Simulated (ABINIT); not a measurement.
## AlN (P6_3/mmc): G0W0 in ABINIT against the k mesh

Aim: move the k mesh of a G0W0 run on AlN (P6_3/mmc) over a wide range.

Calculated with ABINIT 10.8.3; LDA and many-body steps on it, plane waves.

## Step 1: The starting structure

It takes space group P6_3/mmc (No. 194, hexagonal). The conventional cell has a = 3.312 Å, b = 3.312 Å, c = 4.188 Å, α = 90.00°, β = 90.00°, γ = 120.00°. Nearest to Al lie 5 N at 1.91 to 2.09 Å. Nearest to N lie 5 Al at 1.91 to 2.09 Å. Farther neighbours and most contacts between anions are not listed.

The cell and positions are those that the Materials Project relaxed with its own functionals (PBE, PBE+U or r2SCAN), kept fixed. This is not the form that AlN usually takes at ambient conditions.

## Step 2: Empty states on the mesh, 3×3×2 mesh, 80 bands

This step: ABINIT 10.8.3; DFT, LDA, plane waves, norm-conserving pseudopotentials.

The sums over transitions need many empty states on a uniform mesh; this step solves for them.

Contents of run.abi:

```
acell 3*1.0 Angstrom
rprim 
  3.312115741816 -0.000000000004 0.000000000000
  -1.656057870905 2.868376372688 0.000000000000
  0.000000000000 0.000000000000 4.187563000000
ntypat 2
znucl 13 7
natom 4
typat 1 1 2 2
xred 
  0.333333333333 0.666666666667 0.750000000000
  0.666666666667 0.333333333333 0.250000000000
  0.333333333333 0.666666666667 0.250000000000
  0.666666666667 0.333333333333 0.750000000000
pp_dirpath "pseudos"
pseudos "Al.upf, N.upf"
ecut 36
ngkpt 3 3 2
nshiftk 1
shiftk 0 0 0
kptopt 1
chksymbreak 0
irdden 1
istwfk *1
nband 80
prtvol 0
optdriver 6
gwr_task "HDIAGO"
paral_kgb 0
occopt 1
indata_prefix "in"
outdata_prefix "out"
tmpdata_prefix "tmp"
```

Run with:

```bash
OMP_NUM_THREADS=1 mpirun -n 4 abinit run.abi > log
```

Numbers of over 12 decimals in the logs are rounded to 6 here.

Output:

```text
.Version 10.8.3 of ABINIT. v10.8.2 released Aug 2026.

 Symmetries : space group P6_3/m m c (#194); Bravais hP (primitive hexag.)
[... echo of the input left out ...]
== DATASET  1 ==================================================================
-   mpi_nproc: 4, omp_nthreads: 1 (-1 if OMP is not activated)

--- !DatasetInfo
iteration_state: {dtset: 1, }
dimensions: {natom: 4, nkpt: 6, mband: 80, nsppol: 1, nspinor: 1, nspden: 1, mpw: 2794, }
cutoff_energies: {ecut:  36.0, pawecutdg:  -1.0, }
[...]
Direct band gap semiconductor
 Fundamental gap:     3.298 (eV)
   VBM:     7.479 (eV) at k: [ 0.0000E+00,  0.0000E+00,  0.0000E+00]
   CBM:    10.777 (eV) at k: [ 0.0000E+00,  0.0000E+00,  0.0000E+00]
 Direct gap:         3.298 (eV) at k: [ 0.0000E+00,  0.0000E+00,  0.0000E+00]

== END DATASET(S) ==============================================================
================================================================================

 -outvars: echo values of variables after computation  --------
           etotal      0.0000000000E+00
            nband          80
             nkpt           6
          spgroup         194
 [... the other variables as echoed above ...]

 Calculation completed.
```

It took 27 s on 4 MPI ranks of Arm Neoverse V2, shared host; peak memory 1.9 GiB; 1.8 min of CPU time.

Numbers from this step:

```yaml
gap: 3.298 eV
k_of_the_valence_top: 0, 0, 0
k_of_the_conduction_bottom: 0, 0, 0
least_direct_gap: 3.298 eV
k_points_computed: 6
lowest_point_of_the_top_converged_band_above_the_valence_top: 62.0673 eV
```

On this mesh the gap is 3.298 eV.

The density comes from a self-consistent run that is not shown.

## Step 3: Empty states on the mesh, 3×3×1 mesh, 28 bands

Edit run.abi of step 2 so:

```diff
@@ -17,3 +17,3 @@
 ecut 36
-ngkpt 3 3 2
+ngkpt 3 3 1
 nshiftk 1
@@ -22,10 +22,10 @@
 chksymbreak 0
+iscf -2
 irdden 1
 istwfk *1
-nband 80
+nband 28
+nbdbuf 4
+tolwfr 1e-09
+nstep 60
 prtvol 0
-optdriver 6
-gwr_task "HDIAGO"
-paral_kgb 0
-occopt 1
 indata_prefix "in"
```

Output:

```text
.Version 10.8.3 of ABINIT. v10.8.2 released Aug 2026.

 Symmetries : space group P6_3/m m c (#194); Bravais hP (primitive hexag.)
[... echo of the input left out ...]
== DATASET  1 ==================================================================
-   mpi_nproc: 4, omp_nthreads: 1 (-1 if OMP is not activated)
-    --> not optimal distribution: autoparal keyword recommended in input file <--

--- !DatasetInfo
iteration_state: {dtset: 1, }
dimensions: {natom: 4, nkpt: 3, mband: 28, nsppol: 1, nspinor: 1, nspden: 1, mpw: 2774, }
cutoff_energies: {ecut:  36.0, pawecutdg:  -1.0, }
[...]
0.39603    0.43142    0.57190    0.57190    0.68118    0.68118    0.70279    0.71188
   0.71188    0.74011    0.86446    0.86446    0.90598    0.94189    1.09291    1.09464
   1.16813    1.16813    1.25532    1.25532
 prteigrs : prtvol=0 or 1, do not print more k-points.

== END DATASET(S) ==============================================================
================================================================================

 -outvars: echo values of variables after computation  --------
            nband          28
             nkpt           3
          spgroup         194
 [... the other variables as echoed above ...]

 Calculation completed.
```

Wall time 2.7 s (4 MPI ranks); peak memory 0.07 GiB; 10 s of CPU time.

This step gave:

- gap: 3.298 eV
- k of the valence top: 0, 0, 0
- k of the conduction bottom: 0, 0, 0
- least direct gap: 3.298 eV
- k points computed: 3
- lowest point of the top converged band, above the valence top: 22.00 eV

On this mesh the gap is 3.298 eV.

## Step 4: Empty states on the mesh, 3×3×4 mesh, 28 bands

Edit run.abi of step 3 so:

```diff
@@ -17,3 +17,3 @@
 ecut 36
-ngkpt 3 3 1
+ngkpt 3 3 4
 nshiftk 1
```

Output:

```text
.Version 10.8.3 of ABINIT. v10.8.2 released Aug 2026.

 Symmetries : space group P6_3/m m c (#194); Bravais hP (primitive hexag.)
[... echo of the input left out ...]
== DATASET  1 ==================================================================
-   mpi_nproc: 4, omp_nthreads: 1 (-1 if OMP is not activated)

--- !DatasetInfo
iteration_state: {dtset: 1, }
dimensions: {natom: 4, nkpt: 9, mband: 28, nsppol: 1, nspinor: 1, nspden: 1, mpw: 2799, }
cutoff_energies: {ecut:  36.0, pawecutdg:  -1.0, }
[...]
0.39603    0.43142    0.57190    0.57190    0.68118    0.68118    0.70279    0.71188
   0.71188    0.74011    0.86446    0.86446    0.90598    0.94189    1.09291    1.09464
   1.16813    1.16813    1.25532    1.25532
 prteigrs : prtvol=0 or 1, do not print more k-points.

== END DATASET(S) ==============================================================
================================================================================

 -outvars: echo values of variables after computation  --------
            nband          28
             nkpt           9
          spgroup         194
 [... the other variables as echoed above ...]

 Calculation completed.
```

The job ended after 4.8 s (4 MPI ranks; peak memory 0.25 GiB; 19 s of CPU time).

Numbers from this step:

* gap: 3.298 eV
* k of the valence top: 0, 0, 0
* k of the conduction bottom: 0, 0, 0
* least direct gap: 3.298 eV
* k points computed: 9
* lowest point of the top converged band, above the valence top: 22.00 eV

On this mesh the gap is 3.298 eV.

## Step 5: Empty states on the mesh, 6×6×4 mesh, 28 bands

Edit run.abi of step 4 so:

```diff
@@ -17,3 +17,3 @@
 ecut 36
-ngkpt 3 3 4
+ngkpt 6 6 4
 nshiftk 1
```

Output:

```text
.Version 10.8.3 of ABINIT. v10.8.2 released Aug 2026.

 Symmetries : space group P6_3/m m c (#194); Bravais hP (primitive hexag.)
[... echo of the input left out ...]
== DATASET  1 ==================================================================
-   mpi_nproc: 4, omp_nthreads: 1 (-1 if OMP is not activated)

--- !DatasetInfo
iteration_state: {dtset: 1, }
dimensions: {natom: 4, nkpt: 21, mband: 28, nsppol: 1, nspinor: 1, nspden: 1, mpw: 2799, }
cutoff_energies: {ecut:  36.0, pawecutdg:  -1.0, }
[...]
0.39603    0.43142    0.57190    0.57190    0.68118    0.68118    0.70279    0.71188
   0.71188    0.74011    0.86446    0.86446    0.90598    0.94189    1.09291    1.09464
   1.16813    1.16813    1.25532    1.25532
 prteigrs : prtvol=0 or 1, do not print more k-points.

== END DATASET(S) ==============================================================
================================================================================

 -outvars: echo values of variables after computation  --------
            nband          28
             nkpt          21
          spgroup         194
 [... the other variables as echoed above ...]

 Calculation completed.
```

Run time: 7.6 s. Hardware: 4 MPI ranks; peak memory 0.27 GiB; 30 s of CPU time.

Numbers from this step:

```yaml
gap: 3.298 eV
k_of_the_valence_top: 0, 0, 0
k_of_the_conduction_bottom: 0, 0, 0
least_direct_gap: 3.298 eV
k_points_computed: 21
lowest_point_of_the_top_converged_band_above_the_valence_top: 20.04 eV
```

On this mesh the gap is 3.298 eV.

## Step 6: Screening, 3×3×1 mesh, 24 bands, screening to 106.1 eV

The RPA dielectric matrix is built and inverted for each q.

This step: RPA screening on LDA, plane waves, norm-conserving pseudopotentials.

Edit run.abi of step 5 so:

```diff
@@ -17,3 +17,3 @@
 ecut 36
-ngkpt 6 6 4
+ngkpt 3 3 1
 nshiftk 1
@@ -22,10 +22,11 @@
 chksymbreak 0
-iscf -2
-irdden 1
 istwfk *1
-nband 28
-nbdbuf 4
-tolwfr 1e-09
-nstep 60
-prtvol 0
+occopt 1
+irdwfk 1
+optdriver 3
+nband 24
+ecuteps 3.9
+inclvkb 2
+awtr 1
+symchi 1
 indata_prefix "in"
```

Output:

```text
.Version 10.8.3 of ABINIT. v10.8.2 released Aug 2026.

 Symmetries : space group P6_3/m m c (#194); Bravais hP (primitive hexag.)
[... echo of the input left out ...]
== DATASET  1 ==================================================================
-   mpi_nproc: 4, omp_nthreads: 1 (-1 if OMP is not activated)

--- !DatasetInfo
iteration_state: {dtset: 1, }
dimensions: {natom: 4, nkpt: 3, mband: 24, nsppol: 1, nspinor: 1, nspden: 1, mpw: 2774, }
cutoff_energies: {ecut:  36.0, pawecutdg:  -1.0, }
electrons: {nelect:   1.60000000E+01, charge:   0.00000000E+00, occopt:   1.00000000E+00, tsmear:   1.00000000E-02, }

 SCREENING: Calculation of the susceptibility and dielectric matrices

 Based on a program developped by R.W. Godby, V. Olevano, G. Onida, and L. Reining.
 Incorporated in ABINIT by V. Olevano, G.-M. Rignanese, and M. Torrent.
.Using double precision arithmetic ; gwpc =  8

[... cell and pseudopotentials left out ...]
--------------------------------------------------------------------------------

 ==== K-mesh for the wavefunctions ====
 Number of points in the irreducible wedge :     3
[... list of points left out ...]
 Together with 24 symmetry operations and time-reversal symmetry
 yields     9 points in the full Brillouin Zone.

 ==== Q-mesh for the screening function ====
 Number of points in the irreducible wedge :     3
[... list of points left out ...]
 Together with 24 symmetry operations and time-reversal symmetry
 yields     9 points in the full Brillouin Zone.

 setmesh: FFT mesh size selected  =    24x   24x   30
          total number of points  =        17280

 vcoul_init : cutoff-mode = AUXILIARY_FUNCTION
 q-points for optical limit:   1
     1)      0.000010    0.000020    0.000030

- screening: taking advantage of time-reversal symmetry
- Maximum band index for partially occupied states nbvw = 8
- Remaining bands to be divided among processors   nbcw = 16
- Number of bands treated by each node ~4

 Number of electrons calculated from density =   16.0000; Expected =   16.0000
 average of density, n =  0.059596
 r_s =    1.5882
 omega_plasma =   23.5486 [eV]

 calculating chi0 at frequencies [eV] :
  1    0.000000E+00    0.000000E+00
  2    0.000000E+00    2.354864E+01

--------------------------------------------------------------------------------
  q-point number  1        q = ( 0.000000, 0.000000, 0.000000) [r.l.u.]
--------------------------------------------------------------------------------
[... chi0 elements left out ...]
 For q-point:  0.000010 0.000020 0.000030
  dielectric constant =   5.2435
  dielectric constant without local fields =   5.6685

  Average fulfillment of the sum rule on Im[epsilon] for q-point    1 :     29.32  [%]
[... wings left out ...]
  q-point number  2        q = ( 0.333333, 0.000000, 0.000000) [r.l.u.]
--------------------------------------------------------------------------------
[... chi0 elements left out ...]
  Average fulfillment of the sum rule on Im[epsilon] for q-point    2 :     48.46  [%]

 [... 1 further q-points ...]
```

Run time: 2 s. Hardware: 4 MPI ranks; peak memory 0.09 GiB.

This step gave:

- ε∞ with local fields, on this mesh, along the program's q direction: 5.244
- the same without local fields: 5.668
- plasma frequency: 23.55 eV
- plane waves in the screening matrix: 97

Local fields lower ε∞ by 7 %. On a Γ-centred mesh this coarse the value itself is usually too large, while a short band sum pulls it down.

## Step 7: 3×3×1

This step: G0W0 on LDA, plane waves, norm-conserving pseudopotentials.

Edit run.abi of step 6 so:

```diff
@@ -25,8 +25,15 @@
 irdwfk 1
-optdriver 3
+optdriver 4
 nband 24
+gwcalctyp 0
+ecutsigx 36
+symsigma 1
+nkptgw 1
+kptgw 
+  0.0000000000 0.0000000000 0.0000000000
+bdgw 
+  6 10
 ecuteps 3.9
-inclvkb 2
-awtr 1
-symchi 1
+irdscr 1
+ppmodel 1
 indata_prefix "in"
```

Output:

```text
.Version 10.8.3 of ABINIT. v10.8.2 released Aug 2026.

 Symmetries : space group P6_3/m m c (#194); Bravais hP (primitive hexag.)
[... echo of the input left out ...]
== DATASET  1 ==================================================================
-   mpi_nproc: 4, omp_nthreads: 1 (-1 if OMP is not activated)

--- !DatasetInfo
iteration_state: {dtset: 1, }
dimensions: {natom: 4, nkpt: 3, mband: 24, nsppol: 1, nspinor: 1, nspden: 1, mpw: 2774, }
cutoff_energies: {ecut:  36.0, pawecutdg:  -1.0, }
electrons: {nelect:   1.60000000E+01, charge:   0.00000000E+00, occopt:   1.00000000E+00, tsmear:   1.00000000E-02, }

 SIGMA: Calculation of the GW corrections

 Based on a program developped by R.W. Godby, V. Olevano, G. Onida, and L. Reining.
 Incorporated in ABINIT by V. Olevano, G.-M. Rignanese, and M. Torrent.
.Using double precision arithmetic ; gwpc =  8

[... cell and pseudopotentials left out ...]
--------------------------------------------------------------------------------

 ==== K-mesh for the wavefunctions ====
 Number of points in the irreducible wedge :     3
[... list of points left out ...]
 Together with 24 symmetry operations and time-reversal symmetry
 yields     9 points in the full Brillouin Zone.

 ==== Q-mesh for screening function ====
 Number of points in the irreducible wedge :     3
[... list of points left out ...]
 Together with 24 symmetry operations and time-reversal symmetry
 yields     9 points in the full Brillouin Zone.

 vcoul_init : cutoff-mode = AUXILIARY_FUNCTION
 q-points for optical limit:   1
     1)      0.000010    0.000020    0.000030
 setmesh: FFT mesh size selected  =    36x   36x   48
          total number of points  =        62208

 Number of electrons calculated from density =   16.0000; Expected =   16.0000
 average of density, n =  0.059596
 r_s =    1.5882
 omega_plasma =   23.5486 [eV]

 === KS Band Gaps ===
  >>>> For spin  1
   Minimum direct gap =   3.2978 [eV], located at k-point      :   0.0000  0.0000  0.0000
   Fundamental gap    =   3.2978 [eV], Top of valence bands at :   0.0000  0.0000  0.0000
                                       Bottom of conduction at :   0.0000  0.0000  0.0000
 SIGMA fundamental parameters:
 PLASMON POLE MODEL  1
 number of plane-waves for SigmaX                 2763
 number of plane-waves for SigmaC and W             97
 number of plane-waves for wavefunctions          2763
 number of bands                                    24
 number of independent spin polarizations            1
 number of spinorial components                      1
 number of k-points in IBZ                           3
 number of q-points in IBZ                           3
 number of symmetry operations                      24
 number of k-points in BZ                            9
 number of q-points in BZ                            9
 number of frequencies for dSigma/dE                 9
 frequency step for dSigma/dE [eV]                0.25
 number of omega for Sigma on real axis              0
 max omega for Sigma on real axis  [eV]           0.00
 zcut for avoiding poles [eV]                     0.10

 EPSILON^-1 parameters (SCR file):
 dimension of the eps^-1 matrix on file             97
 dimension of the eps^-1 matrix used                97
 number of plane-waves for wavefunctions          2763
 number of bands                                    24
 number of q-points in IBZ                           3
 number of frequencies                               2
 number of real frequencies                          1
 number of imag frequencies                          1

 matrix elements of self-energy operator (all in [eV])

 Perturbative Calculation

--- !SelfEnergy_ee
iteration_state: {dtset: 1, }
kpoint     : [   0.000,    0.000,    0.000, ]
spin       : 1
KS_gap     :    3.298
QP_gap     :    4.438
Delta_QP_KS:    1.140
data: !SigmaeeData |
     Band     E0 <VxcDFT>   SigX SigC(E0)      Z dSigC/dE  Sig(E)    E-E0       E
        6   5.877 -16.548 -20.457   4.108   0.797  -0.254 -16.389   0.159   6.035
        7   5.877 -16.548 -20.457   4.108   0.797  -0.254 -16.389   0.159   6.035
        8   7.479 -17.343 -20.734   3.767   0.798  -0.253 -17.043   0.300   7.779
        9  10.777 -12.524  -7.730  -3.048   0.825  -0.212 -11.083   1.441  12.217
       10  11.740 -10.537  -5.260  -3.415   0.835  -0.197  -8.982   1.555  13.294

== END DATASET(S) ==============================================================
================================================================================

 -outvars: echo values of variables after computation  --------
           etotal      0.0000000000E+00
            nband          24
             nkpt           3
          spgroup         194
 [... the other variables as echoed above ...]

 Calculation completed.
```

Wall time 1.9 s (4 MPI ranks); peak memory 0.1 GiB; 7.3 s of CPU time.

This step gave:

```
G0W0 gap on the points computed              : 4.438 eV
starting gap on the mesh                     : 3.298 eV
k of the valence top                         : 0, 0, 0
k of the conduction bottom                   : 0, 0, 0
Z at the valence top                         : 0.798
Z at the conduction bottom                   : 0.825
least direct G0W0 gap on the computed points : 4.438 eV
```

[end of part 1 of 2]

[Paths, hosts, dates, memory and timing lines, banners, echoed tables and standing remarks are left out of the program output.]

[Logs are printed without paths, hosts, clocks, repeated set-up lines and the standing remarks that a program may print on its own settings, such as how far it seeks lower states.]

[Runs of the session that timed out or met a known fault of the program may be left out.]

[Hosts, paths, dates, database ids (printed as entryN), source tags and the programs' standing remarks are cut or masked in the printed files.]

[G0W0 gaps are taken among the corrected bands and points alone; a level outside them can change the order at an edge.]

[Where the unnamed code stands beside ABINIT at settings called matched, ABINIT's density can come from a denser mesh and the files from another edition; pairs whose starting gaps differed by over 0.03 eV were left out, so agreement reads better than it is.]
